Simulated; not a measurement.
## NiTe (model structure) sheet: optical absorption

A sheet has no bulk dielectric constant, so the results for NiTe (model structure) are given per area. The cell was made here by substitution or stacking, whether or not such a phase is known.

Main program and level: unnamed code; DFT, PBE, plane-wave PAW, default files, scalar-relativistic, independent-particle optical response without local fields.

This is a report of a sequence of runs, with most program output left out.

In doubt: warnings of the run leave room for a lower electronic state (step 2), so energies may not be the lowest and differences between runs may mislead.

**1. The structure**

The cell holds 4 atoms: 2 Te and 2 Ni. Cell: a = 3.922 Å, b = 3.922 Å, c = 29.921 Å, α = 90.0°, β = 90.0°, γ = 90.0°. All Se replaced by Te in a single layer of NiSe. Vacuum lies along c. The height across the vacuum is the one that the program set for its solve, not the one typed.

**2. Relaxation**

The structure was built or cut out here, so it is relaxed before any spectrum is computed.

This step: DFT, PBE, plane-wave PAW, default files, scalar-relativistic, relaxation.

Input file input.yaml:

```yaml
crystal:
  lattice:
    - [3.92167935, 0.0, 0.0]
    - [0.0, 3.92167935, 0.0]
    - [0.0, 0.0, 18.86977547]
  atoms:
    - { symbol: Te, position: [0.0, 0.0, 0.58109025] }
    - { symbol: Te, position: [0.5, 0.5, 0.41890975] }
    - { symbol: Ni, position: [0.5, 0.0, 0.5], spin: 1.0 }
    - { symbol: Ni, position: [0.0, 0.5, 0.5], spin: 1.0 }
  periodic: [true, true, false]
magnetization:
  spin_polarized: true
kpoints:
  mp_grid: { grid: [7, 7, 1] }
scf:
  occupations: { method: fermi_dirac, width: 0.05 }
hamiltonian:
  xc: pbe
  pseudopotentials: { kind: paw }
output:
  forces: true
  stress: true
relax:
  f_tol: 0.02
  max_steps: 50
  cell: {}
```

Started as:

```bash
$ dft run input.yaml --threads 4 --pin off --max-ram 8192MiB --backend cpu --events-out ev --progress --plain --runs-dir out
```

Run time: 2.1 min. Hardware: 4 threads of Intel Xeon Platinum 8259CL at 2.50GHz (Skylake/Cascade Lake), shared host; peak memory 1.1 GiB; 7.9 min of CPU time.

With the open boundary the program solves in a cell lengthened to 29.9 Å along the normal; volumes below are of that cell.

The steps of the relaxation:

```
step  energy less that of the first step (eV)  largest force component (eV/Å)  volume (Å³)
   1                                   0.0000                          0.4835       460.17
   2                                  -0.0258                          0.0996       459.39
   3                                  -0.0422                          0.0126       451.32
   4                                  -0.0815                          0.1334       441.29
   5                                  -0.1438                          0.2837       419.39
   6                                  -0.1684                          0.4248       388.72
   7                                  -0.1875                          0.0293       399.43
   8                                  -0.1887                          0.0063       396.25
  9*                                  -0.1853                          0.0063       396.25
```

Relaxation steps marked * repeat the geometry before them on a plane-wave basis chosen anew for their cell, so energy and pressure can jump there.

Forces are held to the 16 operations that the run works with; a distortion that breaks them can't arise in this run.

```
cell as run  before  after  change
      a (Å)   3.922  3.639  -7.2 %
      b (Å)   3.922  3.639  -7.2 %
```

The atoms that moved most (Å, along periodic axes as changes of fractional coordinates times the final cell, across vacuum about the mean position):

```
atom     dx     dy      dz  length
 Te2  0.000  0.000  -0.245   0.245
 Te1  0.000  0.000   0.245   0.245
```

The relaxation ends with a largest force component of 0.0063 eV/Å.

**3. Ground state and bands**

The self-consistent density comes first; it also tells whether there is a gap, which decides the occupations and the need for a Drude term.

This step: DFT, PBE, plane-wave PAW, default files, scalar-relativistic, ground state.

The cell differs from the one that the last finished run ended in (c 29.921 → 18.550 Å).

Input file input.yaml:

```yaml
crystal:
  lattice:
    - [3.6391228547, 0.0, 0.0]
    - [0.0, 3.6391228547, 0.0]
    - [0.0, 0.0, 18.55]
  atoms:
    - { symbol: Te, position: [0.0, 0.0, 0.5957222313] }
    - { symbol: Te, position: [0.5, 0.5, 0.4042777687] }
    - { symbol: Ni, position: [0.5, 0.0, 0.5], spin: 1.0 }
    - { symbol: Ni, position: [0.0, 0.5, 0.5], spin: 1.0 }
magnetization:
  spin_polarized: true
kpoints:
  mp_grid: { grid: [7, 7, 1] }
  band_path:
    path: [[0.5, 0.5, 0.0], [0.0, 0.0, 0.0], [0.0, 0.5, 0.0], [0.5, 0.5, 0.0]]
    npoints: 20
scf:
  occupations: { method: fermi_dirac, width: 0.05 }
  n_extra_bands: 9
hamiltonian:
  xc: pbe
  pseudopotentials: { kind: paw }
output:
  forces: true
  stress: true
  populations: true
  write_bands: true
```

Elapsed: 12 s, on 4 threads; peak memory 0.97 GiB.

Read-outs, printed or worked out from the files:

| Quantity | Value |
| --- | --- |
| free energy | -25639.8669 eV |
| Fermi energy | 1.024 eV |
| magnetization | 0.4017 μB |
| absolute magnetization | 0.4632 μB |
| site moments | 0.007501, 0.007501, 0.1915, 0.1915 μB |
| electrons | 68 |
| symmetry operations | 16 |
| gap on the path | 0 eV |

There are states at the Fermi level within the smearing, so the occupations stay smeared and the carriers get a Drude term. The cell is left with forces up to 0.01 eV/Å after its relaxation.

Both spins together. Electronic bands along the path, in eV, zero at the Fermi level; # counts the bands kept:

```
  point    #29    #30    #31    #32    #33    #34   #35   #36
      M  -1.23  -1.23  -1.10  -1.10  -0.20  -0.20  0.09  0.09
halfway  -0.47  -0.39  -0.10  -0.09  -0.03   0.19  0.32  0.43
      Γ  -0.33  -0.28  -0.28   0.00   1.72   1.72  1.78  1.78
halfway  -0.30  -0.22  -0.17  -0.07   0.60   0.74  1.80  1.86
      X  -0.40  -0.40  -0.30  -0.30   1.56   1.56  1.64  1.64
halfway  -0.75  -0.75  -0.64  -0.64   0.19   0.19  0.37  0.37
      M  -1.23  -1.23  -1.10  -1.10  -0.20  -0.20  0.09  0.09
```

**4. Spectrum**

With the density converged, the vertical transitions are summed over the zone.

This step: DFT, PBE, plane-wave PAW, default files, scalar-relativistic, independent-particle optical response without local fields.

input.yaml, the sections that differ from step 3:

```yaml
kpoints:
  mp_grid: { grid: [10, 10, 1] }
scf:
  occupations: { method: fermi_dirac, width: 0.05 }
output:
  optics:
    e_range: [0, 12]
    de: 0.05
    sigma: 0.05
    drude_damping: 0.05
    nscf_kmesh: { grid: [18, 18, 1] }
    bands: { spectra_wanted_up_to: 12 }
# crystal, magnetization, hamiltonian: as in step 3
```

Elapsed: 2.5 min, on 4 threads; peak memory 3 GiB.

Numbers from this step:

| Item | Value |
| --- | --- |
| magnetization | 0.5108 μB |
| absolute magnetization | 0.5760 μB |
| site moments | 0.01329, 0.01329, 0.2332, 0.2332 μB |
| strongest absorbance peak | 7.373 eV |
| peak absorbance | 18.03 % |
| bands summed | 80 |
| spectra valid up to | 17.73 eV |
| program's estimate of the k-sum error in Im epsilon | 0.13 % |
| electrons in the f-sum | 23.74 |

The absorbance of the free sheet, E ∥ x or y has structure finer than the step of the table below, so its rows give means over 0.5 eV, whole bins alone (the curve runs from 0.3 to 12 eV). Peaks (eV: height): 1.50: 9.06, 2.40: 12.8, 3.55: 12.6, 4.00: 12.5, 5.05: 10.8, 7.35: 17.7, 9.45: 11.3.

Table of absorbance of the free sheet, E ∥ x or y by photon energy; means over each step:

```
photon energy (eV)  absorbance of the free sheet, E ∥ x or y (%)
               1.0                                          6.27
               1.5                                          7.96
               2.0                                          8.36
               2.5                                          9.97
               3.0                                          5.73
               3.5                                          10.9
               4.0                                          11.7
               4.5                                          6.36
               5.0                                          7.59
               5.5                                          7.30
               6.0                                          9.68
               6.5                                          9.80
               7.0                                          10.2
               7.5                                          14.7
               8.0                                          11.9
               8.5                                          9.97
               9.0                                          9.39
               9.5                                          10.7
              10.0                                          8.54
              10.5                                          7.43
              11.0                                          7.44
              11.5                                          6.86
```

The Im polarisability per area, E ∥ x or y has structure finer than the step of the table below, so its rows give means over 0.25 eV, whole bins alone (the curve runs from 0.3 to 12 eV). Peaks (eV: height): 1.500: 10.5, 2.400: 9.65, 3.550: 6.39, 5.050: 3.79, 7.350: 4.64.

The Im polarisability per area, E ∥ x or y by photon energy; means over each step:

```
photon energy (eV)  Im polarisability per area, E ∥ x or y (Å)
              0.50                                        16.5
              0.75                                        11.6
              1.00                                        11.3
              1.25                                        8.61
              1.50                                        9.92
              1.75                                        7.61
              2.00                                        7.06
              2.25                                        8.24
              2.50                                        7.48
              2.75                                        4.25
              3.00                                        3.12
              3.25                                        3.66
              3.50                                        5.98
              3.75                                        5.45
              4.00                                        5.58
              4.25                                        3.96
              4.50                                        2.29
              4.75                                        1.62
              5.00                                        3.09
              5.25                                        2.38
              5.50                                        2.13
              5.75                                        2.80
              6.00                                        2.84
              6.25                                        2.61
              6.50                                        2.60
              6.75                                        2.67
              7.00                                        2.59
              7.25                                        3.18
              7.50                                        3.88
              7.75                                        2.82
              8.00                                        2.73
              8.25                                        2.44
              8.50                                        2.03
              8.75                                        1.80
              9.00                                        1.80
              9.25                                        1.93
              9.50                                        2.06
              9.75                                        1.76
             10.00                                        1.40
             10.25                                        1.44
             10.50                                        1.19
             10.75                                        1.05
             11.00                                        1.17
             11.25                                        1.13
             11.50                                       0.995
             11.75                                       0.964
```

Re polarisability per area, E ∥ x or y against photon energy:

photon energy (eV), Re polarisability per area, E ∥ x or y (Å) and a bar from the least value:
```
     0.50      -12.8 
     0.75       -3.5 ##################
     1.00        1.1 ###########################
     1.25        0.5 ##########################
     1.50        1.0 ###########################
     1.75       -0.4 ########################
     2.00        1.1 ###########################
     2.25        1.4 ############################
     2.50       -3.2 ###################
     2.75       -1.7 ######################
     3.00       -0.3 ########################
     3.25        2.6 ##############################
     3.50        1.2 ###########################
     3.75       -0.5 ########################
     4.00       -1.2 #######################
     4.25       -2.7 ####################
     4.50       -1.7 ######################
     4.75       -0.6 ########################
     5.00        0.6 ##########################
     5.25       -0.8 #######################
     5.50        0.4 ##########################
     5.75        0.4 ##########################
     6.00       -0.1 #########################
     6.25       -0.1 #########################
     6.50        0.0 #########################
     6.75       -0.2 #########################
     7.00        0.1 #########################
     7.25        1.0 ###########################
     7.50       -1.3 ######################
     7.75       -1.3 ######################
     8.00       -1.1 #######################
     8.25       -1.5 ######################
     8.50       -1.4 ######################
     8.75       -1.3 #######################
     9.00       -0.9 #######################
     9.25       -1.0 #######################
     9.50       -1.3 #######################
     9.75       -1.5 ######################
    10.00       -1.4 ######################
    10.25       -1.3 #######################
    10.50       -1.5 ######################
    10.75       -1.1 #######################
    11.00       -1.1 #######################
    11.25       -1.1 #######################
    11.50       -1.1 #######################
    11.75       -1.0 #######################
    12.00       -1.0 #######################
```

**5. Results**

```yaml
gap_on_the_path: 0 eV
strongest_absorbance_peak: 7.37 eV
peak_absorbance: 18.0 %
```

**Reading.** At this level (PBE, independent particles) the NiTe sheet is metallic or nearly so and absorbs 10.5 % of green light at normal incidence. In the base run the highest peak of the absorbance, the carriers’ rise at the lowest energies apart, is 18.0 % of normally incident light, at 7.37 eV (E ∥ x, up to 12 eV). The carriers' damping of 0.05 eV is typed, not computed; it shapes the response at the lowest energies. Spin-orbit coupling is left out although heavy atoms are present. The magnetic state comes from one start and need not be the lowest. In the base run the cell is 18.6 Å high, and the in-plane polarisability is (ε − 1) times that height over 4π; a run in another cell uses its own height. The Fermi-Dirac width of 0.05 eV acts as an electron temperature of 580 K in the carriers' term.

[Logs are printed without paths, hosts, clocks, repeated set-up lines and the standing remarks that a program may print on its own settings, such as how far it seeks lower states.]

[Hosts, paths, dates, database ids (printed as entryN), source tags and the programs' standing remarks are cut or masked in the printed files.]
